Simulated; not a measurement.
# Charge state −2 of O_i (8-fold void) in Al2O3 (R-3c), part 2 of 2

How does the lattice of Al2O3 (R-3c) respond to O_i (8-fold void) at charge −2, and which states lie at the filling edge? The model is a cell of 80 host atoms with 1 O put in.

Plane-wave PAW DFT, PBEsol; relaxation and single points of a defect supercell at fixed charge in a uniform background.

So far: Set-up; Geometry, PBEsol.

### 2. Geometry, PBEsol (continued)

Level of this step: plane-wave PAW DFT, PBEsol; relaxation of all atoms of a defect supercell at fixed charge in a uniform background.

The steps of the relaxation:

| step | energy less that of the first step (eV) | largest force component (eV/Å) |
| --- | --- | --- |
| 1 | 0.0000 | 5.2999 |
| 2 | -4.1847 | 2.0861 |
| 3 | -5.2302 | 1.5937 |
| 4 | -5.4322 | 0.1457 |
| 5 | -4.8420 | 1.6680 |
| 6 | -5.4558 | 0.0752 |
| 7 | -5.4613 | 0.0586 |
| 8 | -5.4632 | 0.0271 |
| 9 | -5.4639 | 0.0249 |
| 10 | -5.4640 | 0.0222 |
| 11 | -5.4641 | 0.0171 |

Relaxation step 5 was tried and not accepted.

The atoms that moved most (Å, from the sites as typed, ahead of the random displacement, the mean shift of all atoms taken out):

| atom | dx | dy | dz | length |
| --- | --- | --- | --- | --- |
| O75 | 0.064 | 0.232 | 0.149 | 0.283 |
| O59 | 0.229 | 0.005 | -0.146 | 0.272 |
| O10 | -0.071 | -0.213 | -0.133 | 0.261 |
| O28 | -0.216 | -0.003 | 0.126 | 0.250 |
| O47 | 0.105 | -0.137 | 0.052 | 0.180 |
| O36 | -0.097 | 0.117 | -0.047 | 0.159 |
| Al12 | 0.021 | -0.045 | 0.143 | 0.151 |
| Al63 | -0.018 | 0.044 | -0.126 | 0.135 |

The largest force component ends at 0.0171 eV/Å, within the tolerance of 0.02 eV/Å. The energy fell by 5.46 eV, counted from the randomly displaced start.

Neighbours of O81 at the end:

| atom | distance (Å) |
| --- | --- |
| Al63 | 1.787 |
| Al12 | 1.797 |
| O47 | 2.130 |
| O36 | 2.158 |
| O59 | 2.234 |
| O75 | 2.240 |
| O28 | 2.254 |
| O10 | 2.256 |

### 3. Single point

Defect states can disperse in a cell of this size, so the energy is taken again at a 2×2×2 shifted mesh, on the relaxed structure. This run also reports how far each state near the gap is spread, and the spin density at the nuclei.

The sampling is now a 2×2×2 shifted mesh.

File qm2_M2.point/input.yaml:

```yaml
crystal:
  checkpoint: "../qm2_M2.relax.run"
  host: checkpoint
total_charge: -2
basis:
  ecutwfc: 420
  xc_grid: 2
hamiltonian:
  xc: pbesol
kpoints:
  mp_grid: { grid: [2, 2, 2], shift: [0.5, 0.5, 0.5] }
magnetization:
  spin_polarized: true
  initial_magnetization: 2
  spin_locking: { lock_magnetization: hard }
scf:
  occupations: { method: fermi_dirac, width: 0.01 }
  max_iter: 80
output:
  forces: true
  eigenvalues: true
  charged_corrections:
    epsilon: [3.3, 3.3, 3.26]
    static_epsilon: [9.72, 9.72, 11.81]
    defect_position: [0.494839, 0.495925, 0.009237]
  eigenstates: { localisation: true }
  populations: true
  efg: {}
checkpoint:
  read: "../qm2_M2.relax.run"
  write: "../qm2_M2.point.run"
  compress: false
  write_wavefunctions: false
  write_every: 100000
```

The run is started by

```bash
dft run input.yaml --threads 8 --pin off --max-ram 22609MiB --backend cpu --events-out ev --progress --plain --runs-dir out
```

Numbers of over 12 decimals in the logs are rounded to 6 here.

What it wrote:

```text
[...]
crystal.checkpoint: the structure is that of <dir>, a `relax` run, at its step 11: its result, under pbesol at a charge of -2 e; 81 atoms read, 0 with a starting moment; crystal.structure_sha256 for this input is
[...]
Crystal: 81 atoms, lattice volume = 684.980 Å³
Basis set: ecut = 420 eV, 13367 PW (Γ), exchange–correlation on 144×144×144 points (8 copies of the dense FFT grid, shifted against one another)
Bands: 278, of which v1, the nominal top of the filled ones, is band 196 counted from 1 (195 counted from 0)
Symmetry: 1 space group operations
[...]
k-points: 4 of 8 (time reversal used)
[...]
Stability of the state it starts from, as read at its close in the collinear treatment: not read negative (Ritz values of 1 − χ₀K, real part plus size of imaginary part, from 0.79 to 1.1, by its mixing steps under no symmetry); [...]
Starting moments: Σ|m| = 2 μB on 81 of 81 sites; this step starts from the density that it was given
[...]
iter 1 solved again at ethr=8.19e-8 eV; its pass at ethr=3.10e-3 eV (dr2=3.21e-4 eV) is discarded
[...]
SCF iter   6: F=-44359.269046 eV  HF=-44359.269046 eV  |F-HF|=2.29e-9  |Δ(HF+E_count)|=   3.58e-8  Δρ=9.60e-7 (↑7.43e-7 ↓9.60e-7)  dr2=7.38e-9  dr2_m=2.45e-9  M=2.000 μB ∫|m|=2.045 μB  ethr=2.55e-11  ⟨swp⟩=4.0  Hψ=5220  notcnv=0
SCF 1 converged in 6 iterations: F = -44359.269046 eV  dr2 = 7.38e-9
[...]
SCF converged after 6 iterations
[...]
Magnetization: 2.0000 μB (197.0000 up, 195.0000 down)
Absolute magnetization: 2.0456 μB (∫|ρ↑−ρ↓|, with the PAW one-centre terms)
[...]
Per-site moments (μB) at R_I (Å): [(0.00378849, 0.759422), (0.00466893, 0.764025), (0.00448058, 0.764088), [... 78 left out ...]
Free energy (F): -44359.269046 eV
[...]
Internal energy: -44359.269046 eV  (E = F + TS)
E sigma→0 (E₀):  -44359.269046 eV
Fermi energy:    12.662076 (↑ 15.143260, ↓ 10.137345) eV
[...]
--- Forces (eV/Å), atoms counted from 1 ---
  atom   1  Al    -0.00250661    -0.00143945     0.00608038
  atom   2  Al    -0.00354927     0.00231486    -0.01506852
  [... 7 atoms left out ...]
  atom  10  O     -0.00933367    -0.00532467    -0.00814143
  [... 1 atom left out ...]
  atom  12  Al     0.00890609    -0.00086674     0.00016245
  [... 15 atoms left out ...]
  atom  28  O     -0.00821307     0.01044119     0.01455422
  [... 7 atoms left out ...]
  atom  36  O      0.01417711    -0.00737124    -0.00118763
  [... 10 atoms left out ...]
  atom  47  O     -0.01645948     0.01638815     0.00376803
  [... 11 atoms left out ...]
  atom  59  O      0.00260010    -0.00779995    -0.00416199
  [... 3 atoms left out ...]
  atom  63  Al     0.00583765    -0.00299465    -0.00967847
  [... 11 atoms left out ...]
  atom  75  O      0.00976039    -0.00319723     0.00328201
  [... 5 atoms left out ...]
  atom  81  O     -0.01816043     0.00261689    -0.00403938
  max |Σ_I F_I| component: 1.19e-6 eV/Å
--- PAW observables at the nuclei: V_zz in 10²¹ V/m², potentials from the cell's mean, atoms counted from 1 ---
  atom   1  Al V_zz =    -0.761046   η = 0.5688   by run symmetry: allowed
            electrostatic potential = -1231.592323 V   contact ρ = 10037.514443 e/Å³   contact ρ_s (e/Å³): all electrons +0.507546, valence +0.515226
  [... 16 lines on atoms farther from the defect left out ...]
  atom  10  O  V_zz =    -5.619182   η = 0.4474   by run symmetry: allowed
[...]
atom  12  Al V_zz =    -1.912071   η = 0.3161   by run symmetry: allowed
[...]
atom  28  O  V_zz =    -5.387794   η = 0.5243   by run symmetry: allowed
[...]
atom  36  O  V_zz =    +2.360973   η = 0.8026   by run symmetry: allowed
[...]
atom  47  O  V_zz =    +2.345980   η = 0.6477   by run symmetry: allowed
[...]
atom  59  O  V_zz =    -5.491096   η = 0.5036   by run symmetry: allowed
[...]
atom  63  Al V_zz =    -2.201397   η = 0.3077   by run symmetry: allowed
[...]
atom  75  O  V_zz =    -5.735224   η = 0.4609   by run symmetry: allowed
[...]
atom  81  O  V_zz =   +18.323374   η = 0.5448   by run symmetry: allowed
[...]
F Makov-Payne    = n/a  (the rows are of the electrons' constant alone; dft place-levels tells what screens the charge)
[...]
--- Band table (eV; the first three rows and the last of 8) ---
[...]
[... further k-points left out ...]
--- Löwdin populations: 81 sites ---
  site symbol       q [e]    m [muB]
     0     Al      1.7624     0.0152
     1     Al      1.7629     0.0183
  [... 7 atoms left out ...]
     9      O      6.7886     0.0195
  [... 1 atom left out ...]
    11     Al      1.7665     0.0069
  [... 15 atoms left out ...]
    27      O      6.7865     0.0234
  [... 7 atoms left out ...]
    35      O      6.7394     0.1357
  [... 10 atoms left out ...]
    46      O      6.7334     0.1525
  [... 11 atoms left out ...]
    58      O      6.7869     0.0245
  [... 3 atoms left out ...]
    62     Al      1.7658     0.0060
  [... 11 atoms left out ...]
    74      O      6.7883     0.0231
  [... 5 atoms left out ...]
    80      O      6.5763     0.6824
  spilling = 0.008246 (of n_electrons = 392.000000)
```

Wall time 81 s (8 threads of Arm Neoverse V2, shared host); peak memory 6.6 GiB; 9.2 min of CPU time.

Reading the cycles: dr2 is the Hartree energy of the density residual (eV), the measure of convergence; HF is the Harris–Foulkes estimate of the energy, which meets the free energy F at convergence.

Under PBEsol at a 2×2×2 shifted mesh the largest force component on this structure is 0.02 eV/Å.

States next to the filling edge at the first k-point, on the run's own zero (eigenstates.tsv). The participation number counts the atoms that a state is spread over, of 81; bands count from 0.

| spin | band | energy (eV) | occupation | participation | largest share on | share |
| --- | --- | --- | --- | --- | --- | --- |
| down | 189 | 7.493 | 1.00 | 39.1 | O59 | 0.05 |
| down | 190 | 7.504 | 1.00 | 41.1 | O75 | 0.05 |
| down | 191 | 7.641 | 1.00 | 47.6 | O59 | 0.04 |
| down | 192 | 7.665 | 1.00 | 43.3 | O75 | 0.05 |
| down | 193 | 8.715 | 1.00 | 7.1 | O81 | 0.31 |
| down | 194 | 9.854 | 1.00 | 2.9 | O81 | 0.56 |
| down | 195 | 10.452 | 0.00 | 2.7 | O81 | 0.58 |
| down | 196 | 14.055 | 0.00 | 79.5 | O48 | 0.01 |
| down | 197 | 15.545 | 0.00 | 78.3 | O48 | 0.02 |
| down | 198 | 16.551 | 0.00 | 69.4 | Al54 | 0.02 |
| down | 199 | 16.638 | 0.00 | 62.3 | O60 | 0.03 |
| up | 191 | 7.606 | 1.00 | 48.0 | O59 | 0.04 |
| up | 192 | 7.639 | 1.00 | 43.4 | O75 | 0.05 |
| up | 193 | 8.453 | 1.00 | 8.1 | O81 | 0.28 |
| up | 194 | 9.018 | 1.00 | 3.8 | O81 | 0.46 |
| up | 195 | 9.503 | 1.00 | 3.2 | O81 | 0.53 |
| up | 196 | 14.001 | 1.00 | 79.5 | O48 | 0.01 |
| up | 197 | 15.490 | 0.00 | 78.3 | O48 | 0.02 |
| up | 198 | 16.500 | 0.00 | 69.7 | Al54 | 0.02 |
| up | 199 | 16.587 | 0.00 | 62.7 | O60 | 0.03 |
| up | 200 | 16.682 | 0.00 | 71.6 | Al51 | 0.03 |
| up | 201 | 16.696 | 0.00 | 70.8 | Al33 | 0.03 |

Under PBEsol at the first k-point of a 2×2×2 shifted mesh, the highest filled state is spin up, spread over 79 of 81 atoms, and the lowest empty one, 3.55 eV below it, is spin down, spread over 3 of 81 atoms.

Löwdin populations of the atoms near the centre, and their excess over far atoms of the same element, which can also hold differences between inequivalent host sites (the log counts sites from 0):

| atom | distance from the centre (Å) | electrons | excess |
| --- | --- | --- | --- |
| O81 | 0.07 | 6.576 | -0.214 |
| Al12 | 1.79 | 1.766 | 0.005 |
| Al63 | 1.80 | 1.766 | 0.004 |
| O47 | 2.10 | 6.733 | -0.057 |
| O36 | 2.19 | 6.739 | -0.051 |
| O10 | 2.19 | 6.789 | -0.001 |
| O28 | 2.24 | 6.787 | -0.004 |
| O59 | 2.25 | 6.787 | -0.003 |

The largest moments in the atoms' spheres: O81 0.55, O47 0.14, O36 0.12, O59 0.02, O28 0.02, O75 0.02 μB.

Contact couplings A = (2/3) μ0 ge μB gN μN ρs / (2S h), for each element's most abundant magnetic isotope:

| atom | isotope | distance from the centre (Å) | contact spin density (e/Å³) | A (MHz) |
| --- | --- | --- | --- | --- |
| Al51 | 27Al | 2.80 | 0.584 | 50.4 |
| Al24 | 27Al | 2.74 | 0.569 | 49.1 |
| Al3 | 27Al | 5.13 | 0.550 | 47.5 |
| Al72 | 27Al | 5.14 | 0.540 | 46.7 |
| Al42 | 27Al | 5.11 | 0.538 | 46.4 |
| Al33 | 27Al | 5.08 | 0.532 | 45.9 |
| Al22 | 27Al | 5.10 | 0.521 | 45.0 |
| Al53 | 27Al | 5.09 | 0.515 | 44.5 |
| Al1 | 27Al | 2.73 | 0.508 | 43.8 |
| O47 | 17O | 2.10 | 0.964 | -43.3 |

From the caveats of place-levels on the PBEsol run of this state at a 2×2×2 shifted mesh, each cut to its opening words:

- charge −2 (2 μB): it parts from the run at its places by a charge that spreads by about 2.1 Å along one vector (1.4 Å or more is wide), by its potential at epsilon [3.3, 3.3, [...]
- charge −2 (2 μB): its displacements don't fall off away from the defect: farther atoms stand 0.02 Å off the host's places
- charge −2 (2 μB): its moments are held at its close (magnetization.spin_locking), by a field of 2.237 eV a Bohr magneton, and its energy and levels are of the state that this [...]

### 4. What came out

* charge: −2
* total moment: 2.00 μB, locked in the input
* energy over the lowest state of this charge, uncorrected: 5.37 eV
* energy gained in the first finished relaxation of this state as set up: 5.46 eV, from the start as set up
* largest displacement from the places given at the start: 0.28 Å
* neighbours of O81: Al 1.79, Al 1.80, O 2.13, O 2.16, O 2.23, O 2.24, O 2.25, O 2.26 Å
* correction by place-levels, image charge and alignment (PBEsol): 0.39 eV
* highest filled state at the first k-point: spin up, spread over 79 of 81 atoms
* lowest empty state at the first k-point: 3.55 eV below it, spin down, spread over 3 of 81 atoms
* largest moment in an atom's sphere: 0.55 μB on O81
* largest contact hyperfine coupling: 50 MHz (27Al, Al51)

**Reading.** At charge −2 the cell relaxes by 5.46 eV from its start (a figure that depends in part on that start) in its first finished relaxation; after the last one (PBEsol) atoms stand up to 0.28 Å from the places given at the start; at the first k-point the highest filled state is spread over 79 of 81 atoms and the lowest empty one lies 3.55 eV below it. place-levels (PBEsol) holds charge −2 at 0 μB (lowest) and 2 μB (5.38 eV over the lowest), and puts (−1/−2) at 2.10 eV (no change of the lowest state) above the valence top, with a gap of 6.03 eV. Another run of this charge, with another spin or start, lies 5.37 eV lower under PBEsol at a 2×2×2 shifted mesh, so this is not the ground state. The energy fell by 5.464 eV from the randomly displaced start; against the sites as typed, O75 ends farthest off, by 0.28 Å, once the mean shift is taken out. Keep in mind: PBEsol makes the gap too small and tends to spread out bound carriers.

[Logs are printed without paths, hosts, clocks, repeated set-up lines and the standing remarks that a program may print on its own settings, such as how far it seeks lower states.]

[Hosts, paths, dates, database ids (printed as entryN), source tags and the programs' standing remarks are cut or masked in the printed files.]

[A defect's name tells the site on which it was built; relaxed atoms can leave that site.]

[For some hosts the program warned that the k-mesh of the response run may be too coarse for force constants and the static dielectric constant; such warnings are not shown here.]
